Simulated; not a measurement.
## Collinear magnetic orders of EuZn2Sb2

Aim: find out whether EuZn2Sb2 carries moments, and which collinear order costs least.

Main program and level: unnamed code; LDA with U = 6 eV on Eu f; plane-wave spin-polarised DFT, collinear, default PAW files, self-consistent single point.

**What experiment says.**

“Observation of paramagnetic spin-degeneracy lifting in EuZn2Sb2” (2024, arxiv:2407.14481) reports for EuZn2Sb2, trigonal, by SQUID magnetisation (single crystal grown from Zn-Sb flux, 1.72 K): moment (saturated moment per Eu, field in ab plane above 3.4 T) 6.59 μB [field-polarised saturation moment converted from 70 emu/g, not the zero-field ordered …].

This is a report of a sequence of runs, with most program output left out.

## Step 1: The starting structure

Symmetry: P-3m1, No. 164, trigonal system. Conventional cell: a = 4.511 Å, b = 4.511 Å, c = 7.523 Å, α = 90.00°, β = 90.00°, γ = 120.00°. Nearest to Eu lie 6 Sb at 3.29 Å. Nearest to Zn lie 4 Sb at 2.70 to 2.79 Å. Sb has 4 Zn at 2.70 to 2.79 Å and 3 Eu at 3.29 Å nearest. Farther neighbours are not listed.

## Step 2: Order 1, typed as ferro +

The first start has every moment pointing the same way.

Input file input.yaml:

```yaml
crystal:
  lattice:
    - [4.5108652591, 0.0, 0.0]
    - [-2.2554326296, 3.9065239075, 0.0]
    - [0.0, 0.0, 7.52254615]
  atoms:
    - { symbol: Eu, position: [0.0, 0.0, 0.0], spin: 7.0 }
    - { symbol: Zn, position: [0.66666667, 0.33333333, 0.36150299] }
    - { symbol: Zn, position: [0.33333333, 0.66666667, 0.63849701] }
    - { symbol: Sb, position: [0.66666667, 0.33333333, 0.73257433] }
    - { symbol: Sb, position: [0.33333333, 0.66666667, 0.26742567] }
magnetization:
  spin_polarized: true
kpoints:
  mp_grid: { grid: [10, 10, 6] }
hamiltonian:
  xc: lda
  hubbard: { sites: [{ species: Eu, l: f, u_eff: 6.0 }] }
scf:
  occupations: { method: fermi_dirac, width: 0.05 }
  lower_state_search: "off"
checkpoint:
  write: ground.run
  compress: false
  write_wavefunctions: false
  write_every: 100000
```

Launch:

```sh
$ dft run input.yaml --threads 4 --pin off --max-ram 8192MiB --backend cpu --events-out ev --progress --plain --runs-dir out
```

The job ended after 28 s (4 threads of Arm Neoverse V2, shared host; peak memory 1.1 GiB).

Site moment by atom:

```csv
atom,site moment (μB)
Eu1,6.93
Zn2,-0.01
Zn3,-0.01
Sb4,-0.02
Sb5,-0.02
```

The run ends ferromagnetic, with moments up to 6.93 μB.

## Step 3: Order 2, typed as antiferro q=(0,1/2,0) +−

Wavevectors q are in fractions of the reciprocal vectors of the first cell as typed.

Opposed moments come next; the k mesh has the same density, so that energies compare.

This order needs a doubled cell of 10 atoms.

input.yaml, the sections that differ from step 2:

```yaml
crystal:
  lattice:
    - [4.5108652591, 0.0, 0.0]
    - [-4.5108652592, 7.813047815, 0.0]
    - [0.0, 0.0, 7.52254615]
  atoms:
    - { symbol: Eu, position: [0.0, 0.0, 0.0], spin: 7.0 }
    - { symbol: Eu, position: [0.0, 0.5, 0.0], spin: -7.0 }
    - { symbol: Zn, position: [0.66666667, 0.166666665, 0.36150299] }
    - { symbol: Zn, position: [0.66666667, 0.666666665, 0.36150299] }
    - { symbol: Zn, position: [0.33333333, 0.333333335, 0.63849701] }
    - { symbol: Zn, position: [0.33333333, 0.833333335, 0.63849701] }
    - { symbol: Sb, position: [0.66666667, 0.166666665, 0.73257433] }
    - { symbol: Sb, position: [0.66666667, 0.666666665, 0.73257433] }
    - { symbol: Sb, position: [0.33333333, 0.333333335, 0.26742567] }
    - { symbol: Sb, position: [0.33333333, 0.833333335, 0.26742567] }
kpoints:
  mp_grid: { grid: [10, 5, 6] }
# magnetization, hamiltonian, scf, checkpoint: as in step 2
```

The job ended after 70 s (4 threads; peak memory 3.5 GiB).

Site moment by atom:

```csv
atom,site moment (μB)
Eu1,6.93
Eu2,-6.93
Zn3,0.00
Zn4,0.00
Zn5,0.00
Zn6,0.00
Sb7,0.00
Sb8,0.00
Sb9,0.00
Sb10,0.00
```

The run ends antiferromagnetic, with moments up to 6.93 μB, 0.0936 meV an atom above the first run in free energy.

## Step 4: The states side by side

Lowest of the starts tried; no proof of the ground state. Ranking, by row:

```csv
typed order,final state,order kept,energy over the lowest (meV an atom),energy (meV a magnetic atom),largest moment (μB),net moment (μB a cell),atoms
ferro +,ferromagnetic,yes,0,0,6.928,6.997,5
"antiferro q=(0,1/2,0) +-",antiferromagnetic,yes,0.094,0.468,6.933,0,10
```

## Step 5: Results

```yaml
lowest_state_found: ferromagnetic (typed ferro +)
largest_site_moment_in_that_state: 6.93 μB
net_moment_a_cell_in_that_state: 7 μB
next_state: antiferromagnetic, 0.468 meV a magnetic atom higher
```

Of the runs that finished, the ferromagnetic state from the start «ferro +» lies lowest, with moments up to 6.93 μB, 0.47 meV a magnetic atom below the next, an antiferromagnetic state. The two lowest states lie so close that the mesh, the functional or spin–orbit coupling could swap them. The moments on Eu change by no more than 1 % between the orders, so they keep their size.

What this leaves open: Only free energies at a smearing of 0.05 eV are compared; with states at the Fermi level the differences shift at zero width. Only 2 distinct end states were reached, which is no proof of the ground state: further patterns and wavevectors are not in the ranking. Computed site moments are spin alone, and a bulk measurement is set against the net moment of the parallel state; measured ones hold the orbital part as well. The cell is a computed entry of a database, at its computed volume; whether it is the phase that this substance takes at low temperature was not checked, so the results belong to this structure alone. The program's own search for lower states was off in the run that this rests on. The 4f shell is half filled, so it carries no orbital moment to first order.

Computed beside measured:

| quantity | measured | LDA with U = 6 eV on Eu f |
| --- | --- | --- |
| moment (net of the parallel state, a Eu) (μB) | 6.59 | 7.00 (+6.2 %) |

Measured values from arxiv:2407.14481 (2024).

How well it matches: The moment is off by +6.2 %. No cell relaxation is part of this session.

[Logs and program files are shortened in this print: banners, set-up blocks, solver, clock and traceback lines can be left out without a mark of their own.]

[Logs are printed without paths, hosts, clocks, repeated set-up lines and the standing remarks that a program may print on its own settings, such as how far it seeks lower states.]

[Hosts, paths, dates, database ids (printed as entryN), source tags and the programs' standing remarks are cut or masked in the printed files.]

[Where a cell is said to come from a database of computed structures, the database is the Materials Project.]
